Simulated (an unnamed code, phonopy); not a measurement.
## MoSe2: pressure against volume, fitted and tested on a withheld row

The database entry behind the starting cell has ideal inner coordinates that were not refined, so it need not match the best structure at ambient conditions.

System: MoSe2, 2 Mo and 4 Se in the cell, space group P6_3/mmc. From the study “Grüneisen parameters and expansion of MoSe2 (P6_3/mmc)”.

Method: DFT LDA, scalar-relativistic, plane waves, PAW; PAW set soft_1 (unnamed code). Settings shared by all rows: cutoff 420 eV.

Computed values, one withheld:

```csv
volume (Å³/atom),pressure (GPa)
18.822,1.567
19.113,?
19.404,-0.002
19.695,-0.563
19.986,-0.987
20.375,-1.366
```

What pressure should the row at volume = 19.113 Å³/atom hold? Fit a suitable law to the other rows.

**Law.** The bulk modulus is B = −dP/d ln V, and it changes with volume, so the pressure is fitted as a parabola in u = ln(V/19.695). In symbols, P = c0 + c1 u + c2 u², with pressure in GPa.

**Fit.** Least squares on 5 rows gives c0 = -0.56308, c1 = -33.5885 and c2 = 294.791.

```csv
volume (Å³/atom),u,computed,fit,computed − fit
18.822,-0.045338,1.567,1.5657,0.0013
19.404,-0.014886,-0.002,0.0022,-0.0042
19.695,0,-0.563,-0.5631,0.0001
19.986,0.014667,-0.987,-0.9923,0.0053
20.375,0.033944,-1.366,-1.3635,-0.0025
```

At V = 19.695, where u = 0, the slope gives B = −dP/d ln V = 33.6 GPa. The fit crosses zero pressure at u = -0.0148, V = 19.41 Å³/atom.

**Prediction.** At volume = 19.113 Å³/atom, u = -0.029996, so the law predicts 0.7097 GPa. The computed value is 0.702 GPa, 0.0077 below the prediction (1.1 % of it). The row lies between fitted rows, so this is an interpolation. The miss is 2.3 times the rms residual of the fit, 0.0033.

Measured cost of this study's runs, whether or not they are used above (unnamed code, LDA, MoSe2, 6 atoms, cutoff 420 eV), all on 1 × NVIDIA GB200 with 18 threads of Arm Neoverse V2, shared host:

| run | k-mesh | q-mesh | runs | wall time |
| --- | --- | --- | --- | --- |
| SCF | 6×6×2 | – | 1 | 2.2 s |
| cell relaxation | 9×9×2 | – | 7 | 3.2 to 5.3 s each |
| DFPT phonons | 9×9×2 | 3×3×1 | 6 | 12 to 16 s each |

[Logs are printed without paths, hosts, clocks, repeated set-up lines and the standing remarks that a program may print on its own settings, such as how far it seeks lower states.]

[Hosts, paths, dates, database ids (printed as entryN), source tags and the programs' standing remarks are cut or masked in the printed files.]

[A step with changed settings may run another functional than the one named; its input shows which.]
